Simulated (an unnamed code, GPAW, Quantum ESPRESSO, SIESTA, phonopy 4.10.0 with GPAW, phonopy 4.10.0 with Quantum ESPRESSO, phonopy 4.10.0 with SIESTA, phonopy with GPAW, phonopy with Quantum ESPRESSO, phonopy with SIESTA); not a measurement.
**AgI (Fm-3m): modes at Γ in several programs**

Wanted: relaxed cell and Γ modes of AgI (Fm-3m), from more than one program.

Program: Quantum ESPRESSO 7.5. Level of theory: DFT LDA, scalar-relativistic, plane waves, JTH PAW pseudopotentials (first level). Results are calculated unless marked as measured.

This is a report of a sequence of runs, with most program output left out.

### 1. Set-up

It takes space group Fm-3m (No. 225, cubic). The conventional cell has a = 6.169 Å, b = 6.169 Å, c = 6.169 Å, α = 90.00°, β = 90.00°, γ = 90.00°. Nearest to Ag lie 6 I at 3.08 Å. Nearest to I lie 6 Ag at 3.08 Å. Farther neighbours and most contacts between anions are not listed.

### 2. A probe with smearing

A cheap run with smearing and empty bands tells whether the crystal has a gap, which sets the smearing width and the k meshes later on.

This step: DFT LDA, scalar-relativistic, plane waves, PAW; PAW set soft_1 (unnamed code).

Input file input.yaml:

```yaml
crystal:
  lattice:
    - [-3.0845, 0.0, 3.0845]
    - [0.0, 3.0845, 3.0845]
    - [-3.0845, 3.0845, 0.0]
  atoms:
    - { symbol: Ag, position: [0.0, 0.0, 0.0] }
    - { symbol: I, position: [0.5, 0.5, 0.5] }
kpoints:
  mp_grid: { grid: [6, 6, 6] }
hamiltonian:
  xc: lda
  pseudopotentials: { kind: paw, paw: { folder: soft_1 }, xc_functional: pbe }
scf:
  occupations: { method: gaussian, width: 0.1 }
output:
  forces: true
  stress: true
  eigenvalues: true
```

Started as:

```
dft run input.yaml --threads 2 --pin off --max-ram 5120MiB --backend cpu --events-out ev --progress --plain --runs-dir out
```

The job ended after 1.3 s (2 threads of Arm Neoverse V1, shared host; peak memory 0.29 GiB).

Worked out from the results:

| Property | Result |
| --- | --- |
| pressure | -5.180 GPa |
| volume per atom | 29.35 Å³ |
| gap on the k-mesh | 0.5184 eV |

A gap of 0.52 eV opens on this mesh, so the crystal is taken as an insulator; the start stands at -5.2 GPa.

### 3. The level's own cell, Quantum ESPRESSO LDA

A level has its own equilibrium cell, which is sought here; levels that aren't relaxed below take the first one's cell. Plane waves with JTH PAW potentials: the basis doesn't move with the atoms and converges with the cutoff.

This step: DFT LDA, scalar-relativistic, plane waves, JTH PAW pseudopotentials (Quantum ESPRESSO 7.5).

Input file relax.py:

```python
import os
import numpy as np
from ase.io import read, write
from ase.calculators.espresso import Espresso, EspressoProfile
from ase.constraints import FixSymmetry
from ase.optimize import BFGS
from ase.filters import FrechetCellFilter

def calculator(label):
    return Espresso(profile=EspressoProfile(command='mpirun -n 2 pw.x -nk 2', pseudo_dir=os.path.abspath('pseudo')), directory=label,
                    pseudopotentials={'Ag': 'Ag.upf', 'I': 'I.upf'}, kpts=(8, 8, 8),
                    input_data=dict(ecutwfc=54.0, ecutrho=270.0, occupations='smearing', smearing='gaussian', degauss=0.002, conv_thr=1e-10,
                                    mixing_beta=0.7, electron_maxstep=200, tprnfor=True, tstress=True))

atoms = read('POSCAR')
atoms.set_constraint(FixSymmetry(atoms, symprec=1e-3))
atoms.calc = calculator('relax')
opt = BFGS(FrechetCellFilter(atoms), trajectory='relax.traj')
if not opt.run(fmax=0.002, steps=80):
    raise RuntimeError('relaxation not converged')
print('cell', atoms.cell.cellpar().round(4), 'volume per atom', round(atoms.get_volume() / len(atoms), 4))
```

Input file POSCAR:

```
Ag I 
 1.0000000000000000
    -3.0844999999999998    0.0000000000000000    3.0844999999999998
     0.0000000000000000    3.0844999999999998    3.0844999999999998
    -3.0844999999999998    3.0844999999999998    0.0000000000000000
 Ag  I  
   1   1
Direct
 -0.0000000000000000  0.0000000000000000 -0.0000000000000000
  0.5000000000000000  0.5000000000000000  0.5000000000000000
```

Started as:

```
python relax.py
```

The steps of the relaxation:

| step | energy less that of the first step (eV) | volume (Å³) |
| --- | --- | --- |
| 1 | 0.0000 | 58.69 |
| 2 | -0.0351 | 57.53 |
| 3 | -0.1213 | 50.06 |
| 4 | -0.1295 | 51.88 |
| 5 | -0.1298 | 51.60 |
| 6 | -0.1298 | 51.59 |

| conventional cell, symmetrised | before | after | change |
| --- | --- | --- | --- |
| a (Å) | 6.169 | 5.909 | -4.2 % |
| b (Å) | 6.169 | 5.909 | -4.2 % |
| c (Å) | 6.169 | 5.909 | -4.2 % |
| volume (Å³/atom) | 29.35 | 25.79 | -12.1 % |

The relaxed structure:

```cif
data_structure
_symmetry_space_group_name_H-M 'P 1'
_symmetry_Int_Tables_number 1
_cell_length_a 4.1785
_cell_length_b 4.1785
_cell_length_c 4.1785
_cell_angle_alpha 60.000
_cell_angle_beta 60.000
_cell_angle_gamma 60.000
_cell_volume 51.59
loop_
_atom_site_label
_atom_site_type_symbol
_atom_site_fract_x
_atom_site_fract_y
_atom_site_fract_z
_atom_site_occupancy
Ag1 Ag 0.00000 0.00000 0.00000 1
I2 I 0.50000 0.50000 0.50000 1
```

Numbers from this step:

```
volume per atom : 25.79 Å³
```

The cutoff is raised for this step, since the stress converges more slowly than the forces and a low one would shrink the cell.

### 4. Forces on displaced atoms, Quantum ESPRESSO LDA (own cell)

At the zone centre all cells move alike, so single atoms of the unit cell are moved, by 0.02 Å along the few directions that symmetry leaves unlike.

Input file forces.py:

```python
import os
import numpy as np
from ase.io import read, write
from ase.calculators.espresso import Espresso, EspressoProfile
from glob import glob

def calculator(label):
    return Espresso(profile=EspressoProfile(command='mpirun -n 2 pw.x -nk 2', pseudo_dir=os.path.abspath('pseudo')), directory=label,
                    pseudopotentials={'Ag': 'Ag.upf', 'I': 'I.upf'}, kpts=(8, 8, 8),
                    input_data=dict(ecutwfc=40.0, ecutrho=200.0, occupations='smearing', smearing='gaussian', degauss=0.002, conv_thr=1e-10,
                                    mixing_beta=0.7, electron_maxstep=200, tprnfor=True, tstress=False))

forces = []
for name in sorted(glob('POSCAR-*')):
    atoms = read(name, format='vasp')
    atoms.calc = calculator(name.replace('POSCAR', 'disp'))
    forces.append(atoms.get_forces())
    print(name, 'energy', round(atoms.get_potential_energy(), 6), 'eV  largest force', round(float(abs(forces[-1]).max()), 5), 'eV/A', flush=True)
np.save('forces.npy', np.array(forces))
```

Input file POSCAR:

```
Ag I 
 1.0000000000000000
    -2.9546164999999984    0.0000000000000000    2.9546164999999989
     0.0000000000000000    2.9546165000000006    2.9546164999999989
    -2.9546164999999989    2.9546165000000006    0.0000000000000000
 Ag  I  
   1   1
Direct
  0.0000000000000000  0.0000000000000000 -0.0000000000000000
  0.5000000000000000  0.5000000000000000  0.5000000000000000
```

Input file displace.py:

```python
import phonopy
from phonopy.interface.calculator import read_crystal_structure, write_supercells_with_displacements

cell, info = read_crystal_structure('POSCAR', interface_mode='vasp')
ph = phonopy.Phonopy(cell, supercell_matrix=[1, 1, 1], primitive_matrix='P')
ph.generate_displacements(distance=0.02)
write_supercells_with_displacements('vasp', ph.supercell, ph.supercells_with_displacements)
ph.save('phonopy_disp.yaml')
print(len(ph.supercells_with_displacements), 'displaced supercells of', len(ph.supercell), 'atoms')
```

Started as:

```
python displace.py
python forces.py
```

Hardware: 2 MPI ranks.

The largest force component is 0.018 eV/Å. The forces are taken at 40 Ry, well under the cutoff of the relaxation, so they carry a larger basis error.

### 5. From forces to phonons, Quantum ESPRESSO LDA (own cell)

Forces over shifts give the constants, symmetry fills in the rest, and the drift of the forces is removed so that the acoustic modes vanish at Γ.

Input file phonons.py:

```python
import numpy as np
import phonopy

ph = phonopy.load('phonopy_disp.yaml', produce_fc=False, is_nac=False)
f = np.load('forces.npy')
ph.forces = f - f.mean(axis=1, keepdims=True)
ph.produce_force_constants()
ph.symmetrize_force_constants()
ph.run_qpoints([[0, 0, 0]])
print('THz', np.round(ph.qpoints.frequencies[0], 3))
ph.set_irreps([0, 0, 0], degeneracy_tolerance=0.05)
ph.show_irreps()
```

Started as:

```
python phonons.py
```

Worked out from the results:

```yaml
highest_optical_zone_centre_mode_no_lo_to_term: 77.28 cm⁻¹
lowest_optical_zone_centre_mode: 77.28 cm⁻¹
```

No LO-TO term; unit eigenvectors of the mass-weighted matrix. The modes at Γ (shares of kinetic energy by element, %):

| mode | frequency (cm⁻¹) | symmetry | Ag % | I % |
| --- | --- | --- | --- | --- |
| 1 | 0.0 | T1u | 46 | 54 |
| 2 | 0.0 | T1u | 46 | 54 |
| 3 | 0.0 | T1u | 46 | 54 |
| 4 | 77.3 | T1u | 54 | 46 |
| 5 | 77.3 | T1u | 54 | 46 |
| 6 | 77.3 | T1u | 54 | 46 |

Displacements in mode 6 (77.3 cm⁻¹), the largest set to 1:
```
Ag1  0.00  0.00  1.00
I2   0.00  0.00 -0.85
```

The lowest optical mode at Γ lies at 77 cm⁻¹.

### 6. Displaced cells, GPAW LDA

Plane waves don't move with the atoms and converge with the cutoff; the PAW setups add fixed atomic parts.

This step: DFT LDA, scalar-relativistic, plane waves, GPAW PAW setups (GPAW 26.7.0).

Input file forces.py:

```python
import os
import numpy as np
from ase.io import read, write
from gpaw import GPAW, PW, FermiDirac
from glob import glob
from ase.parallel import parprint, world

def calculator(label):
    return GPAW(mode=PW(500), xc='LDA', kpts={'size': (10, 10, 10), 'gamma': True}, occupations=FermiDirac(0.01),
                convergence={'forces': 1e-4, 'density': 1e-7}, maxiter=200, txt=label + '.txt')

forces = []
for name in sorted(glob('POSCAR-*')):
    atoms = read(name, format='vasp')
    atoms.calc = calculator(name.replace('POSCAR', 'disp'))
    forces.append(atoms.get_forces())
    parprint(name, 'energy', round(atoms.get_potential_energy(), 6), 'eV  largest force', round(float(abs(forces[-1]).max()), 5), 'eV/A', flush=True)
if world.rank == 0:
    np.save('forces.npy', np.array(forces))
```

POSCAR is that of step 4.

displace.py is that of step 4.

Started as:

```
python displace.py
mpirun -n 2 gpaw python forces.py
```

Numbers from this step:

| Quantity | Value |
| --- | --- |
| net force left over, by displaced cell | 0, 0 eV/Å |

The largest force component is 0.018 eV/Å.

### 7. From forces to phonons, GPAW LDA

phonons.py is that of step 5.

Started as:

```
python phonons.py
```

Worked out from the results:

```
highest optical zone-centre mode (no LO-TO term) : 76.78 cm⁻¹
lowest optical zone-centre mode                  : 76.78 cm⁻¹
```

No LO-TO term; unit eigenvectors of the mass-weighted matrix. Modes at Γ, with each element's share of the kinetic energy:

```csv
mode,frequency (cm⁻¹),symmetry,Ag %,I %
1,0.0,T1u,46,54
2,0.0,T1u,46,54
3,0.0,T1u,46,54
4,76.8,T1u,54,46
5,76.8,T1u,54,46
6,76.8,T1u,54,46
```

The highest optical mode goes from 77.3 cm⁻¹ in the first level to 76.8 cm⁻¹ in the same cell.

### 8. The two compared: Quantum ESPRESSO LDA JTH PAW 40 (own cell) and GPAW LDA 500

Modes are matched by rank at each shared wavevector, so modes of unlike symmetry can be paired where their order differs.

Worked out from the results:

```yaml
root_mean_square_difference: 0.5 cm⁻¹
largest_difference: 0.5 cm⁻¹
```

Mode numbers are those of the first run; the acoustic modes at Γ are left out. Frequencies side by side, by row:

| q (reciprocal lattice) | mode | Quantum ESPRESSO LDA JTH PAW 40 (own cell) (cm⁻¹) | GPAW LDA 500 (cm⁻¹) |
| --- | --- | --- | --- |
| 0 0 0 | 4 | 77.28 | 76.78 |
| 0 0 0 | 5 | 77.28 | 76.78 |
| 0 0 0 | 6 | 77.28 | 76.78 |

The largest difference on the solved modes is 0.50 cm⁻¹, 0.65 % of the first level's highest frequency.

### 9. Relaxing the cell, SIESTA LDA SZP

A level has its own equilibrium cell, which is sought here; levels that aren't relaxed below take the first one's cell. Strictly confined atomic orbitals (SZP) keep the basis small; forces then carry an error of the basis and a ripple from the real-space grid.

This step: DFT LDA, numerical atomic orbitals (SZP), PseudoDojo norm-conserving pseudopotentials converted to PSML (SIESTA 5.4.2).

Input file relax.py:

```python
import os
import numpy as np
from ase.io import read, write
from ase.units import Rydberg
from ase.calculators.siesta import Siesta
from ase.calculators.siesta.parameters import Species
from ase.constraints import FixSymmetry
from ase.optimize import BFGS
from ase.filters import FrechetCellFilter

def calculator(label):
    return Siesta(label='siesta', directory=label, command='mpirun -n 2 siesta < PREFIX.fdf > PREFIX.out', xc='PW92', basis_set='SZP',
                  energy_shift=0.002 * Rydberg, mesh_cutoff=800 * Rydberg, spin='non-polarized', pseudo_path=os.path.abspath('pseudo'), symlink_pseudos=True,
                  species=[Species(symbol=e, basis_set='SZP', pseudopotential=e + '.psml') for e in ['Ag', 'I']],
                  fdf_arguments={'kgrid.MonkhorstPack': ['10 0 0 0.0', '0 10 0 0.0', '0 0 10 0.0'], 'SCF.DM.Tolerance': 1e-6, 'MaxSCFIterations': 200, 'SCF.MustConverge': True,
                                 'ElectronicTemperature': '0.01 eV', 'SCF.Mixer.Weight': 0.2, 'SCF.Mixer.History': 8, 'Diag.ParallelOverK': True,
                                 'Grid.CellSampling': ['0.5 0.5 0.0', '0.5 0.0 0.5', '0.0 0.5 0.5']})

atoms = read('POSCAR')
atoms.set_constraint(FixSymmetry(atoms, symprec=1e-3))
atoms.calc = calculator('relax')
opt = BFGS(FrechetCellFilter(atoms), trajectory='relax.traj')
if not opt.run(fmax=0.002, steps=80):
    raise RuntimeError('relaxation not converged')
print('cell', atoms.cell.cellpar().round(4), 'volume per atom', round(atoms.get_volume() / len(atoms), 4))
```

POSCAR is that of step 6.

Started as:

```
python relax.py
```

The steps of the relaxation:

```
step  energy less that of the first step (eV)  volume (Å³)
   1                                   0.0000        51.59
   2                                  -0.0010        51.77
   3                                  -0.0027        52.47
```

```
conventional cell, symmetrised  before  after  change
                         a (Å)   5.909  5.943  +0.6 %
                         b (Å)   5.909  5.943  +0.6 %
                         c (Å)   5.909  5.943  +0.6 %
              volume (Å³/atom)   25.79  26.23  +1.7 %
```

Final coordinates:

```xyz
2
Lattice="-2.9713 0.0000 2.9713 0.0000 2.9713 2.9713 -2.9713 2.9713 0.0000" Properties=species:S:1:pos:R:3 pbc="T T T"
Ag    0.0000    0.0000    0.0000
I    -2.9713    2.9713    2.9713
```

Worked out from the results:

```
volume per atom : 26.23 Å³
```

Its volume is 1.7 % above that of the first level.

### 10. Forces on displaced atoms, SIESTA LDA SZP (own cell)

Input file forces.py:

```python
import os
import numpy as np
from ase.io import read, write
from ase.units import Rydberg
from ase.calculators.siesta import Siesta
from ase.calculators.siesta.parameters import Species
from glob import glob

def calculator(label):
    return Siesta(label='siesta', directory=label, command='mpirun -n 2 siesta < PREFIX.fdf > PREFIX.out', xc='PW92', basis_set='SZP',
                  energy_shift=0.002 * Rydberg, mesh_cutoff=800 * Rydberg, spin='non-polarized', pseudo_path=os.path.abspath('pseudo'), symlink_pseudos=True,
                  species=[Species(symbol=e, basis_set='SZP', pseudopotential=e + '.psml') for e in ['Ag', 'I']],
                  fdf_arguments={'kgrid.MonkhorstPack': ['10 0 0 0.0', '0 10 0 0.0', '0 0 10 0.0'], 'SCF.DM.Tolerance': 1e-6, 'MaxSCFIterations': 200, 'SCF.MustConverge': True,
                                 'ElectronicTemperature': '0.01 eV', 'SCF.Mixer.Weight': 0.2, 'SCF.Mixer.History': 8, 'Diag.ParallelOverK': True,
                                 'Grid.CellSampling': ['0.5 0.5 0.0', '0.5 0.0 0.5', '0.0 0.5 0.5']})

forces = []
for name in sorted(glob('POSCAR-*')):
    atoms = read(name, format='vasp')
    atoms.calc = calculator(name.replace('POSCAR', 'disp'))
    forces.append(atoms.get_forces())
    print(name, 'energy', round(atoms.get_potential_energy(), 6), 'eV  largest force', round(float(abs(forces[-1]).max()), 5), 'eV/A', flush=True)
np.save('forces.npy', np.array(forces))
```

Input file POSCAR:

```
Ag I 
 1.0000000000000000
    -2.9713044999999996    0.0000000000000000    2.9713044999999996
     0.0000000000000000    2.9713044999999965    2.9713044999999991
    -2.9713044999999996    2.9713044999999969    0.0000000000000000
 Ag  I  
   1   1
Direct
 -0.0000000000000000  0.0000000000000000  0.0000000000000000
  0.5000000000000000  0.5000000000000001  0.5000000000000000
```

displace.py is that of step 6.

Started as:

```
python displace.py
python forces.py
```

Worked out from the results:

```yaml
net_force_left_over_by_displaced_cell: 0, 5.00e-5 eV/Å
```

The largest force component is 0.022 eV/Å.

### 11. From forces to phonons, SIESTA LDA SZP (own cell)

phonons.py is that of step 7.

Started as:

```
python phonons.py
```

Numbers from this step:

```yaml
highest_optical_zone_centre_mode_no_lo_to_term: 84.19 cm⁻¹
lowest_optical_zone_centre_mode: 84.19 cm⁻¹
```

No LO-TO term; unit eigenvectors of the mass-weighted matrix. Modes at Γ, with each element's share of the kinetic energy:

```
mode  frequency (cm⁻¹)  symmetry  Ag %  I %
   1               0.0       T1u    46   54
   2               0.0       T1u    46   54
   3               0.0       T1u    46   54
   4              84.2       T1u    54   46
   5              84.2       T1u    54   46
   6              84.2       T1u    54   46
```

The highest optical mode goes from 77 cm⁻¹ in the first level to 84 cm⁻¹, in a cell 1.7 % larger.

### 12. Side by side: Quantum ESPRESSO LDA JTH PAW 40 (own cell) and SIESTA LDA SZP (own cell)

The SIESTA run has an energy shift of 0.002 Ry.

Numbers from this step:

* root-mean-square difference: 6.91 cm⁻¹
* largest difference: 6.91 cm⁻¹

Optical modes, paired by symmetry label. Frequencies side by side, by row:

| q (reciprocal lattice) | mode | Quantum ESPRESSO LDA JTH PAW 40 (own cell) (cm⁻¹) | SIESTA LDA SZP (own cell) (cm⁻¹) |
| --- | --- | --- | --- |
| 0 0 0 | 4 | 77.28 | 84.19 |
| 0 0 0 | 5 | 77.28 | 84.19 |
| 0 0 0 | 6 | 77.28 | 84.19 |

The largest difference on the solved modes is 6.9 cm⁻¹, 8.9 % of the first level's highest frequency, on a mode that goes from 77 to 84 cm⁻¹. With one functional a miss of this size is no scatter between programs: it points to the atomic-orbital basis or the pseudopotentials of the second run.

[end of part 1 of 2]

[Host names and launcher messages were left out of these logs when they were recorded.]

[Logs are printed without paths, hosts, clocks, repeated set-up lines and the standing remarks that a program may print on its own settings, such as how far it seeks lower states.]

[Hosts, paths, dates, database ids (printed as entryN), source tags and the programs' standing remarks are cut or masked in the printed files.]
